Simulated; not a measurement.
# Zinc-blende MnS, size series (64 atoms): a short ab initio trajectory

Aim: follow zinc-blende MnS, size series (64 atoms) for a short time with forces from DFT, then look at structure and electrons in the last frame.

Main program and level: unnamed code; Kohn-Sham DFT, PBE, PAW (set soft_2), plane waves.

### Step 1. The structure

The cell holds 64 atoms: 32 Mn and 32 S. Its edges and angles: a = 11.200 Å, b = 11.200 Å, c = 11.200 Å, α = 90.0°, β = 90.0°, γ = 90.0°. It derives from MnS (zinc-blende), repeated 2×2×2. Zinc-blende MnS (a = 5.6 Å), 2 x 2 x 2 conventional cells; every coordinate displaced by a Gaussian of 0.05 Å.

Limits known from the start: Without a Hubbard term or exact exchange, open shells on Mn are likely too delocalised. Sampling is at Γ alone, for a cell whose shortest periodic width is 11 Å.

### Step 2. Dynamics started at 300 K

Without a thermostat the total energy must stay constant, which tests forces and time step. The time step is 2.0 fs.

Input file input.yaml:

```yaml
crystal:
  lattice:
    - [11.2, 0.0, 0.0]
    - [0.0, 11.2, 0.0]
    - [0.0, 0.0, 11.2]
  atoms:
    - { symbol: Mn, position: [0.00235, 0.99964, 0.99864], spin: 4.5 }
    - { symbol: S, position: [0.12951, 0.12713, 0.1255] }
    - { symbol: Mn, position: [0.99805, 0.24713, 0.25229], spin: 4.5 }
    - { symbol: S, position: [0.12676, 0.37593, 0.38079] }
    - { symbol: Mn, position: [0.2476, 0.99682, 0.24564], spin: 4.5 }
    - { symbol: S, position: [0.37414, 0.12363, 0.37869] }
    - { symbol: Mn, position: [0.25234, 0.24884, 0.00693], spin: 4.5 }
    - { symbol: S, position: [0.36785, 0.37951, 0.12542] }
    - { symbol: Mn, position: [0.99633, 0.0085, 0.50779], spin: 4.5 }
    - { symbol: S, position: [0.1243, 0.13181, 0.62809] }
    - { symbol: Mn, position: [0.99382, 0.24597, 0.74421], spin: 4.5 }
    - { symbol: S, position: [0.12936, 0.37234, 0.87837] }
    - { symbol: Mn, position: [0.25154, 0.00229, 0.74849], spin: 4.5 }
    - { symbol: S, position: [0.38188, 0.12709, 0.87795] }
    - { symbol: Mn, position: [0.25506, 0.2523, 0.49995], spin: 4.5 }
    - { symbol: S, position: [0.37748, 0.37131, 0.62388] }
    - { symbol: Mn, position: [0.00906, 0.50287, 0.99948], spin: 4.5 }
    - { symbol: S, position: [0.12139, 0.62096, 0.13102] }
    - { symbol: Mn, position: [0.99355, 0.74485, 0.25362], spin: 4.5 }
    - { symbol: S, position: [0.1267, 0.86076, 0.37013] }
    - { symbol: Mn, position: [0.24819, 0.49426, 0.25245], spin: 4.5 }
    - { symbol: S, position: [0.37212, 0.6214, 0.37236] }
    - { symbol: Mn, position: [0.2506, 0.74674, 0.00025], spin: 4.5 }
    - { symbol: S, position: [0.37293, 0.87104, 0.12534] }
    - { symbol: Mn, position: [0.99917, 0.49896, 0.49883], spin: 4.5 }
    - { symbol: S, position: [0.13019, 0.62298, 0.63379] }
    - { symbol: Mn, position: [0.99862, 0.74748, 0.75224], spin: 4.5 }
    - { symbol: S, position: [0.11864, 0.88386, 0.87348] }
    - { symbol: Mn, position: [0.25345, 0.50263, 0.74454], spin: 4.5 }
    - { symbol: S, position: [0.37849, 0.62433, 0.87535] }
    - { symbol: Mn, position: [0.24073, 0.75129, 0.50136], spin: 4.5 }
    - { symbol: S, position: [0.37401, 0.87916, 0.62581] }
    - { symbol: Mn, position: [0.5016, 0.00262, 0.9991], spin: 4.5 }
    - { symbol: S, position: [0.62212, 0.1325, 0.12837] }
    - { symbol: Mn, position: [0.50064, 0.24696, 0.25303], spin: 4.5 }
    - { symbol: S, position: [0.62645, 0.37729, 0.38045] }
    - { symbol: Mn, position: [0.75599, 0.99717, 0.25033], spin: 4.5 }
    - { symbol: S, position: [0.87608, 0.13221, 0.37408] }
    - { symbol: Mn, position: [0.74733, 0.24791, 0.00027], spin: 4.5 }
    - { symbol: S, position: [0.87125, 0.37473, 0.13015] }
    - { symbol: Mn, position: [0.49527, 0.99518, 0.50393], spin: 4.5 }
    - { symbol: S, position: [0.61738, 0.12379, 0.62842] }
    - { symbol: Mn, position: [0.50583, 0.25173, 0.75805], spin: 4.5 }
    - { symbol: S, position: [0.62984, 0.36944, 0.87113] }
    - { symbol: Mn, position: [0.74763, 0.99296, 0.75084], spin: 4.5 }
    - { symbol: S, position: [0.87528, 0.12164, 0.87747] }
    - { symbol: Mn, position: [0.74802, 0.2522, 0.50034], spin: 4.5 }
    - { symbol: S, position: [0.8808, 0.37023, 0.61973] }
    - { symbol: Mn, position: [0.49607, 0.49333, 0.99982], spin: 4.5 }
    - { symbol: S, position: [0.62435, 0.62119, 0.12444] }
    - { symbol: Mn, position: [0.50559, 0.75311, 0.24608], spin: 4.5 }
    - { symbol: S, position: [0.62722, 0.87257, 0.37006] }
    - { symbol: Mn, position: [0.74918, 0.50066, 0.24602], spin: 4.5 }
    - { symbol: S, position: [0.87719, 0.62226, 0.38279] }
    - { symbol: Mn, position: [0.75692, 0.74728, 0.99493], spin: 4.5 }
    - { symbol: S, position: [0.87768, 0.87949, 0.12477] }
    - { symbol: Mn, position: [0.50282, 0.49394, 0.5022], spin: 4.5 }
    - { symbol: S, position: [0.62734, 0.61794, 0.62712] }
    - { symbol: Mn, position: [0.50676, 0.74321, 0.75003], spin: 4.5 }
    - { symbol: S, position: [0.62823, 0.87484, 0.8751] }
    - { symbol: Mn, position: [0.75067, 0.50141, 0.74959], spin: 4.5 }
    - { symbol: S, position: [0.88058, 0.62361, 0.87196] }
    - { symbol: Mn, position: [0.74903, 0.75061, 0.50096], spin: 4.5 }
    - { symbol: S, position: [0.88264, 0.8743, 0.62711] }
magnetization:
  spin_polarized: true
kpoints:
  mp_grid: { grid: [1, 1, 1] }
hamiltonian:
  xc: pbe
scf:
  occupations: { method: gaussian, width: 0.05 }
output:
  forces: true
md:
  timestep: 2.0
  n_steps: 85
  ensemble: nve
  temperature: 300
  initial_velocities: maxwell_boltzmann
  seed: 2572
```

On the command line:

```sh
$ dft run input.yaml --threads 8 --pin off --max-ram 15872MiB --backend cpu --events-out ev --progress --plain --runs-dir out
```

Numbers of over 12 decimals in the logs are rounded to 6 here.

What it wrote:

```text
Warning: md: disabling space-group detection — thermal motion breaks the input geometry's symmetry, so no spatial operation reduces the k-mesh or symmetrises the density; time reversal is kept, so that k and −k are solved as one point where they differ and the mesh holds both, and exact exchange and, on two spinor components, a DFT+U term hold to it where the run has them: [...]
Engine: dft, aarch64-unknown-linux-gnu
Pseudopotentials: kind: paw
Pseudopotential: Mn, paw, valence charge 15, recommended cutoff 420 eV (normal), Mn.paw
Pseudopotential: S, paw, valence charge 6, recommended cutoff 420 eV (normal), S.paw
[... 5 lines on functional and potentials left out ...]
Crystal: 64 atoms, lattice volume = 1404.928 Å³
Basis set: ecut = 420 eV, 27609 PW (Γ), exchange–correlation on 150×150×150 points (8 copies of the dense FFT grid, shifted against one another)
Bands: 490, of which v1, the nominal top of the filled ones, is band 336 counted from 1 (335 counted from 0)
Symmetry: 1 space group operations
k-points: 1
[... 5 lines on functional and potentials left out ...]
Initial density: superposition of atomic densities (chi_scale 0.1, normalization cell, long waves kept (reshape's long-wave potential 0.04 eV rms))
Starting moments: Σ|m| = 144 μB on 32 of 64 sites
Initial wavefunctions: pseudopotential atomic-orbital guess
Functional: x = pbe(κ = 0.804, μ = 0.219515), c = pbe(β = 0.066725)
SCF iter   1: F=—  HF=-153655.785858 eV  |F-HF|=—  |Δ(HF+E_count)|=         —  Δρ=5.61e-2 (↑5.61e-2 ↓2.24e-2)  dr2=7.05e1  dr2_m=5.57e0  M=154.000 μB ∫|m|=154.001 μB  β_m=0.30  ethr=3.10e-3  ⟨swp⟩=5.5  Hψ=3373  notcnv=0  defer=75
Mixer restart at iter 1: flushing history
preconditioner: auto → Kerker (q_TF=auto, 2.413 Å⁻¹)  [metal: Δε(μ)=0.004 eV  Ē_g=7.991 eV  σ=0.050 eV  W_gap=0.05  n_scr=340 (ndim 8)  ℏωp=20.2 eV  f_vac=0.000  D(μ)=79.84/eV (n_scr^D=750)]
spin=Collinear: Kerker preconditioning applied to the charge; magnetization (m = ρ↑ − ρ↓) channel mixes plain (no charge-response kernel on spin).
SCF iter   2: F=—  HF=-153655.645083 eV  |F-HF|=—  |Δ(HF+E_count)|=   1.41e-1  Δρ=2.59e-2 (↑2.59e-2 ↓1.45e-2)  dr2=2.25e1  dr2_m=1.22e0  M=154.000 μB ∫|m|=154.001 μB  β_m=0.43  ethr=3.10e-3  ⟨swp⟩=3.0  Hψ=1907  notcnv=0  defer=150
SCF iter   3: F=—  HF=-153658.128567 eV  |F-HF|=—  |Δ(HF+E_count)|=    2.48e0  Δρ=7.87e-3 (↑6.70e-3 ↓7.87e-3)  dr2=4.34e0  dr2_m=6.07e-2  M=154.000 μB ∫|m|=154.001 μB  β_m=0.70  ethr=3.10e-3  ⟨swp⟩=2.0  Hψ=1405  notcnv=0  defer=151
SCF iter   4: F=—  HF=-153657.574319 eV  |F-HF|=—  |Δ(HF+E_count)|=   5.54e-1  Δρ=4.83e-3 (↑4.83e-3 ↓2.32e-3)  dr2=5.43e-1  dr2_m=4.10e-2  M=154.000 μB ∫|m|=154.001 μB  β_m=0.85  ethr=6.45e-4  ⟨swp⟩=2.5  Hψ=1567  notcnv=0  defer=151
SCF iter   5: F=—  HF=-153657.777319 eV  |F-HF|=—  |Δ(HF+E_count)|=   2.03e-1  Δρ=9.22e-4 (↑9.22e-4 ↓8.54e-4)  dr2=4.91e-2  dr2_m=3.43e-3  M=154.000 μB ∫|m|=154.001 μB  β_m=0.92  ethr=8.08e-5  ⟨swp⟩=2.0  Hψ=1625  notcnv=0  defer=151
SCF iter   6: F=—  HF=-153657.829226 eV  |F-HF|=—  |Δ(HF+E_count)|=         —  Δρ=8.07e-4 (↑8.07e-4 ↓5.22e-4)  dr2=2.23e-2  dr2_m=8.72e-4  M=154.000 μB ∫|m|=154.001 μB  β_m=0.92  ethr=7.30e-6  ⟨swp⟩=2.0  Hψ=1699  notcnv=0  defer=151
SCF iter   7: F=—  HF=-153657.837593 eV  |F-HF|=—  |Δ(HF+E_count)|=   8.37e-3  Δρ=8.94e-4 (↑8.94e-4 ↓4.06e-4)  dr2=1.64e-2  dr2_m=1.06e-3  M=154.000 μB ∫|m|=154.001 μB  β_m=0.71  ethr=3.32e-6  ⟨swp⟩=2.0  Hψ=1808  notcnv=0  defer=151
SCF iter   8: F=—  HF=-153657.833953 eV  |F-HF|=—  |Δ(HF+E_count)|=   3.64e-3  Δρ=2.27e-4 (↑2.27e-4 ↓1.36e-4)  dr2=1.48e-3  dr2_m=9.59e-5  M=154.000 μB ∫|m|=154.001 μB  β_m=0.85  ethr=2.44e-6  ⟨swp⟩=2.0  Hψ=1753  notcnv=0  defer=151
SCF iter   9: F=—  HF=-153657.834615 eV  |F-HF|=—  |Δ(HF+E_count)|=   6.61e-4  Δρ=7.10e-5 (↑5.89e-5 ↓7.10e-5)  dr2=3.07e-4  dr2_m=6.24e-6  M=154.000 μB ∫|m|=154.001 μB  β_m=0.93  ethr=2.20e-7  ⟨swp⟩=2.0  Hψ=1602  notcnv=0  defer=151
SCF iter  10: F=—  HF=-153657.834699 eV  |F-HF|=—  |Δ(HF+E_count)|=   8.44e-5  Δρ=6.49e-5 (↑6.49e-5 ↓3.54e-5)  dr2=1.20e-4  dr2_m=1.00e-5  M=154.000 μB ∫|m|=154.001 μB  β_m=0.83  ethr=4.58e-8  ⟨swp⟩=2.0  Hψ=1613  notcnv=0  defer=151
SCF iter  11: F=—  HF=-153657.834691 eV  |F-HF|=—  |Δ(HF+E_count)|=   7.80e-6  Δρ=1.84e-5 (↑1.50e-5 ↓1.84e-5)  dr2=3.94e-5  dr2_m=1.52e-6  M=154.000 μB ∫|m|=154.001 μB  β_m=0.92  ethr=1.79e-8  ⟨swp⟩=2.0  Hψ=1605  notcnv=0  defer=151
SCF iter  12: F=—  HF=-153657.834720 eV  |F-HF|=—  |Δ(HF+E_count)|=   2.92e-5  Δρ=1.11e-5 (↑1.11e-5 ↓8.01e-6)  dr2=1.11e-5  dr2_m=1.52e-7  M=154.000 μB ∫|m|=154.001 μB  β_m=0.96  ethr=5.86e-9  ⟨swp⟩=2.5  Hψ=1436  notcnv=0  defer=151
SCF iter  13: F=—  HF=-153657.834722 eV  |F-HF|=—  |Δ(HF+E_count)|=   1.65e-6  Δρ=1.66e-5 (↑1.66e-5 ↓5.94e-6)  dr2=6.73e-6  dr2_m=5.25e-7  M=154.000 μB ∫|m|=154.001 μB  β_m=0.77  ethr=1.66e-9  ⟨swp⟩=2.0  Hψ=1636  notcnv=0  defer=151
SCF iter  14: F=—  HF=-153657.834720 eV  |F-HF|=—  |Δ(HF+E_count)|=   1.52e-6  Δρ=3.62e-6 (↑3.00e-6 ↓3.62e-6)  dr2=9.31e-7  dr2_m=6.05e-8  M=154.000 μB ∫|m|=154.001 μB  β_m=0.89  ethr=1.00e-9  ⟨swp⟩=2.0  Hψ=1621  notcnv=0  defer=151
[...]
md step     9: t =    18.00 fs  T =   265.9 K  F+E_penalty+E_count = -153657.55620688 eV  E_kin = 2.165005 eV  conserved = -153655.39120183 eV  (5 SCF iters)
md step    10: t =    20.00 fs  T =   261.4 K  F+E_penalty+E_count = -153657.52001789 eV  E_kin = 2.128861 eV  conserved = -153655.39115696 eV  (11 SCF iters)
md step    11: t =    22.00 fs  T =   257.3 K  F+E_penalty+E_count = -153657.48640664 eV  E_kin = 2.095278 eV  conserved = -153655.39112914 eV  (6 SCF iters)
md step    12: t =    24.00 fs  T =   253.6 K  F+E_penalty+E_count = -153657.45588921 eV  E_kin = 2.064769 eV  conserved = -153655.39112058 eV  (5 SCF iters)
md step    13: t =    26.00 fs  T =   250.2 K  F+E_penalty+E_count = -153657.42866789 eV  E_kin = 2.037535 eV  conserved = -153655.39113246 eV  (4 SCF iters)
md step    14: t =    28.00 fs  T =   247.3 K  F+E_penalty+E_count = -153657.40461665 eV  E_kin = 2.013453 eV  conserved = -153655.39116378 eV  (5 SCF iters)
md step    15: t =    30.00 fs  T =   244.6 K  F+E_penalty+E_count = -153657.38329970 eV  E_kin = 1.992088 eV  conserved = -153655.39121199 eV  (5 SCF iters)
md step    16: t =    32.00 fs  T =   242.3 K  F+E_penalty+E_count = -153657.36402100 eV  E_kin = 1.972749 eV  conserved = -153655.39127231 eV  (5 SCF iters)
md step    17: t =    34.00 fs  T =   240.0 K  F+E_penalty+E_count = -153657.34589720 eV  E_kin = 1.954558 eV  conserved = -153655.39133885 eV  (3 SCF iters)
md step    18: t =    36.00 fs  T =   237.8 K  F+E_penalty+E_count = -153657.32794603 eV  E_kin = 1.936540 eV  conserved = -153655.39140617 eV  (5 SCF iters)
md step    19: t =    38.00 fs  T =   235.5 K  F+E_penalty+E_count = -153657.30917974 eV  E_kin = 1.917711 eV  conserved = -153655.39146828 eV  (4 SCF iters)
md step    20: t =    40.00 fs  T =   233.0 K  F+E_penalty+E_count = -153657.28869702 eV  E_kin = 1.897178 eV  conserved = -153655.39151905 eV  (11 SCF iters)
md step    21: t =    42.00 fs  T =   230.2 K  F+E_penalty+E_count = -153657.26576963 eV  E_kin = 1.874216 eV  conserved = -153655.39155392 eV  (6 SCF iters)
md step    22: t =    44.00 fs  T =   227.0 K  F+E_penalty+E_count = -153657.23992088 eV  E_kin = 1.848352 eV  conserved = -153655.39156854 eV  (5 SCF iters)
md step    23: t =    46.00 fs  T =   223.4 K  F+E_penalty+E_count = -153657.21099457 eV  E_kin = 1.819436 eV  conserved = -153655.39155873 eV  (4 SCF iters)
[...]
md step    78: t =   156.00 fs  T =   197.3 K  F+E_penalty+E_count = -153656.99786634 eV  E_kin = 1.606963 eV  conserved = -153655.39090304 eV  (4 SCF iters)
md step    79: t =   158.00 fs  T =   200.2 K  F+E_penalty+E_count = -153657.02136540 eV  E_kin = 1.630493 eV  conserved = -153655.39087229 eV  (4 SCF iters)
md step    80: t =   160.00 fs  T =   203.9 K  F+E_penalty+E_count = -153657.05118407 eV  E_kin = 1.660323 eV  conserved = -153655.39086069 eV  (11 SCF iters)
md step    81: t =   162.00 fs  T =   208.3 K  F+E_penalty+E_count = -153657.08750633 eV  E_kin = 1.696632 eV  conserved = -153655.39087400 eV  (5 SCF iters)
md step    82: t =   164.00 fs  T =   213.6 K  F+E_penalty+E_count = -153657.13012390 eV  E_kin = 1.739207 eV  conserved = -153655.39091643 eV  (5 SCF iters)
md step    83: t =   166.00 fs  T =   219.5 K  F+E_penalty+E_count = -153657.17837344 eV  E_kin = 1.787384 eV  conserved = -153655.39098971 eV  (5 SCF iters)
md step    84: t =   168.00 fs  T =   226.0 K  F+E_penalty+E_count = -153657.23111326 eV  E_kin = 1.840021 eV  conserved = -153655.39109246 eV  (5 SCF iters)
md step    85: t =   170.00 fs  T =   232.8 K  F+E_penalty+E_count = -153657.28674473 eV  E_kin = 1.895525 eV  conserved = -153655.39122018 eV  (12 SCF iters)
SCF converged after 12 iterations
Magnetization: 154.0000 μB (413.0000 up, 259.0000 down)
Absolute magnetization: 154.0013 μB (∫|ρ↑−ρ↓|, with the PAW one-centre terms)
Spin contamination: 0.7890 ħ² per cell (⟨S²⟩ above its minimum at these occupations)
Per-site moments (μB) at R_I (Å): [(3.937905, 0.943106), (0.097871, 0.943106), (3.986990, 0.955489), (0.099229, 0.982731), (3.976854, 0.970150), [...]
Free energy (F): -153657.286745 eV
Harris-Foulkes:  -153657.286745 eV  (|F-HF|=4.98e-8)
Internal energy: -153657.214947 eV  (E = F + TS)
E sigma→0 (E₀):  -153657.250846 eV
Entropy (-TS):   -0.071798 eV (-1.122 meV/atom)
Fermi energy:    7.412947 eV
--- Per-component energies (eV) ---
  E_band       = -11411.078472
  E_kinetic    = 12978.860745
  E_local      = -89631.704692  (includes V_loc(G=0)·N_el)
  E_nonlocal   = 8950.100413
  E_hartree    = 36807.476722
  E_xc         = -6653.296688
  E_vxc        = -7328.793207  (∫ρ·V_xc dr)
  E_paw        = -61002.650719  (= ΣΔE_a)
  E_vpaw       = -9994.495678  (= ΣTr[D̂ρ^β])
  E_aug_tail   = -0.000256  (compensation charges beyond the density's cutoff)
  E_ewald      = -55106.000471
  E_smearing   = -0.071798  (= −TS)
  E_closure    = -0.000000  (closes the sum)
  Σ components = -153657.286745   (vs F -153657.286745, Δ=0.00e0)
--- Forces (eV/Å), atoms counted from 1 ---
  atom   1  Mn    -0.25379674    -0.72345403    -0.35525404
  atom   2  S      0.99690483     0.21445970     0.17490133
  atom   3  Mn    -0.78582175     0.26718871     0.11426876
  atom   4  S     -0.28149737     0.01411358     0.40368222
  atom   5  Mn    -0.30182786     0.03202097    -0.05757686
  atom   6  S      0.19939194     0.14972308     0.53891034
  atom   7  Mn    -0.09300690     0.29481688    -0.43508805
  atom   8  S     -0.43046735    -0.12460307     0.16419186
  atom   9  Mn     0.28243047    -0.68652871     0.16011430
  atom  10  S     -0.75268852     0.32467389     0.38621865
  atom  11  Mn     0.31267081     0.14747198    -0.02994150
  atom  12  S     -0.28747208    -0.01382442     0.29353161
  atom  13  Mn     0.21302552     0.20947896    -0.30748361
  atom  14  S      0.47011187     0.86363148     0.38972559
[...]
atom  63  Mn    -0.24452008     0.63776905     0.04704515
  atom  64  S      0.63617839     0.43672920     0.05144341
  max |Σ_I F_I| component: 9.44e-6 eV/Å
--- MD trajectory: 85 steps, t = 0.0 → 170.0 fs ---
  final state: T = 232.8 K   F+E_penalty+E_count = -153657.28674473 eV   E_kin = 1.895525 eV
  conserved energy: peak-to-peak 8.463e-4 eV (1.322e-5 eV/atom) over 170.0 fs
```

Run time: 22 min. Hardware: 8 threads of Arm Neoverse V2, shared host; peak memory 3.9 GiB; 2.8 h of CPU time.

The program notes that it switched symmetry off.

Rows from the run:

| time (fs) | T (K) | potential (meV/atom) | conserved (meV/atom) |
| --- | --- | --- | --- |
| 0.0 | 300 | 0.0 | 0.00 |
| 12.0 | 280 | 2.6 | 0.00 |
| 22.0 | 257 | 5.4 | 0.01 |
| 34.0 | 240 | 7.6 | 0.01 |
| 46.0 | 223 | 9.7 | 0.00 |
| 56.0 | 203 | 12.4 | 0.01 |
| 68.0 | 191 | 13.9 | 0.01 |
| 80.0 | 198 | 13.0 | 0.01 |
| 90.0 | 205 | 12.1 | 0.01 |
| 102.0 | 215 | 10.8 | 0.00 |
| 114.0 | 215 | 10.9 | 0.00 |
| 124.0 | 204 | 12.2 | 0.01 |
| 136.0 | 194 | 13.4 | 0.01 |
| 148.0 | 192 | 13.7 | 0.01 |
| 158.0 | 200 | 12.7 | 0.01 |
| 170.0 | 233 | 8.6 | 0.01 |

Mean square displacement from the first frame to the last: Mn 0.030 Å², S 0.036 Å².

The mean square displacement by time lag:

| time lag (fs) | Mn (Å²) | S (Å²) |
| --- | --- | --- |
| 2.0 | 3.7e-5 | 7.1e-5 |
| 4.0 | 1.5e-4 | 2.8e-4 |
| 8.0 | 5.8e-4 | 0.00112 |
| 12.0 | 0.00129 | 0.00247 |
| 16.0 | 0.00225 | 0.00428 |
| 18.0 | 0.00282 | 0.00534 |
| 22.0 | 0.00411 | 0.00771 |
| 26.0 | 0.00559 | 0.0103 |
| 30.0 | 0.00722 | 0.0131 |
| 32.0 | 0.00807 | 0.0145 |
| 36.0 | 0.00986 | 0.0174 |
| 40.0 | 0.0117 | 0.0201 |
| 44.0 | 0.0136 | 0.0227 |
| 46.0 | 0.0145 | 0.0239 |
| 50.0 | 0.0163 | 0.0260 |
| 54.0 | 0.0181 | 0.0278 |
| 58.0 | 0.0198 | 0.0291 |
| 60.0 | 0.0206 | 0.0296 |
| 64.0 | 0.0221 | 0.0303 |
| 68.0 | 0.0234 | 0.0305 |
| 72.0 | 0.0246 | 0.0303 |
| 74.0 | 0.0252 | 0.0300 |
| 78.0 | 0.0261 | 0.0292 |
| 82.0 | 0.0269 | 0.0281 |
| 86.0 | 0.0276 | 0.0267 |

Over the second half of 170 fs the temperature averages 206 K with swings of 10 K r.m.s. The conserved energy stays within 0.013 meV/atom, peak to peak. From first frame to last S has the largest mean square displacement, 0.036 Å² at the end; the farthest move is 0.39 Å. The mean temperature of 206 K lies well off the 300 K of the input: without a thermostat, part of the starting kinetic energy flows into potential energy (about half from a start near a minimum). The run spans 0.17 ps, too short for its means to be equilibrium values.

### Step 3. Distances and neighbours late in the run

The g(r) is a mean over the second half; what follows it is taken at the last frame.

Density 3.29 g/cm³, 21.95 Å³ an atom.

Mean of 16 frames. g(r), total and by pair (bins of 0.2 Å):

| r (Å) | total | Mn-Mn | Mn-S | S-S |
| --- | --- | --- | --- | --- |
| 2.20 | 0.09 | 0.00 | 0.18 | 0.00 |
| 2.40 | 4.89 | 0.00 | 9.80 | 0.00 |
| 2.60 | 0.92 | 0.00 | 1.85 | 0.00 |
| 2.80 | 0.01 | 0.00 | 0.03 | 0.00 |
| 3.00 | 0.00 | 0.00 | 0.00 | 0.00 |
| 3.20 | 0.00 | 0.00 | 0.00 | 0.00 |
| 3.40 | 0.00 | 0.00 | 0.00 | 0.00 |
| 3.60 | 0.06 | 0.13 | 0.00 | 0.12 |
| 3.80 | 2.00 | 4.19 | 0.00 | 3.83 |
| 4.00 | 3.88 | 7.49 | 0.00 | 8.04 |
| 4.20 | 0.75 | 1.54 | 0.04 | 1.38 |
| 4.40 | 0.70 | 0.02 | 1.38 | 0.00 |
| 4.60 | 2.62 | 0.00 | 5.24 | 0.00 |
| 4.80 | 1.41 | 0.00 | 2.83 | 0.00 |
| 5.00 | 0.12 | 0.00 | 0.25 | 0.00 |
| 5.20 | 0.03 | 0.04 | 0.00 | 0.08 |
| 5.40 | 0.35 | 0.83 | 0.00 | 0.59 |
| 5.60 | 0.93 | 1.66 | 0.00 | 2.07 |
| 5.80 | 0.47 | 0.78 | 0.28 | 0.54 |
| 6.00 | 1.26 | 0.04 | 2.48 | 0.07 |
| 6.20 | 1.30 | 0.00 | 2.60 | 0.00 |
| 6.40 | 0.14 | 0.01 | 0.27 | 0.01 |
| 6.60 | 0.53 | 1.16 | 0.00 | 0.97 |
| 6.80 | 2.29 | 4.44 | 0.02 | 4.67 |
| 7.00 | 1.73 | 2.92 | 0.50 | 2.98 |
| 7.20 | 1.43 | 0.39 | 2.53 | 0.26 |
| 7.40 | 1.00 | 0.00 | 1.99 | 0.01 |
| 7.60 | 0.17 | 0.15 | 0.23 | 0.09 |

Bonds by pair of elements; cutoffs follow the first minimum of g(r), held within bounds set by covalent radii, and pairs that aren't listed don't count as bonded:

| pair A-B | cutoff (Å) | bonds | mean length (Å) | spread (Å) | shortest (Å) | B about A | A about B |
| --- | --- | --- | --- | --- | --- | --- | --- |
| Mn-S | 3.02 | 128 | 2.43 | 0.068 | 2.28 | 4 | 4 |

How many atoms have how many bonded neighbours:

| element | mean | 4 |
| --- | --- | --- |
| Mn | 4 | 32 |
| S | 4 | 32 |

Bond angles (no mean is given where the spread exceeds 20°):

| angle | count | mean (°) | spread (°) |
| --- | --- | --- | --- |
| Mn-S-Mn | 192 | 109 | 3.7 |
| S-Mn-S | 192 | 109 | 3.8 |

Rings of the network by King's shortest-path rule, up to 12 atoms, one path for each pair of neighbours; H, halogens, alkali and alkaline-earth atoms are left out, and the last column divides by all other atoms, bonded or not:

| ring size (atoms) | rings | per network atom |
| --- | --- | --- |
| 6 | 128 | 2 |

For some of the pairs, g(r) has its first main peak near 3.97 Å (Mn-Mn), 2.42 Å (Mn-S) and 3.97 Å (S-S). By these cutoffs all Mn atoms have 4 and all S atoms have 4 bonded neighbours. The Mn-S-Mn angle averages 109° with a spread of 4°. All rings counted have 6 atoms.

[end of part 1 of 2]

[Logs are printed without paths, hosts, clocks, repeated set-up lines and the standing remarks that a program may print on its own settings, such as how far it seeks lower states.]

[Hosts, paths, dates, database ids (printed as entryN), source tags and the programs' standing remarks are cut or masked in the printed files.]
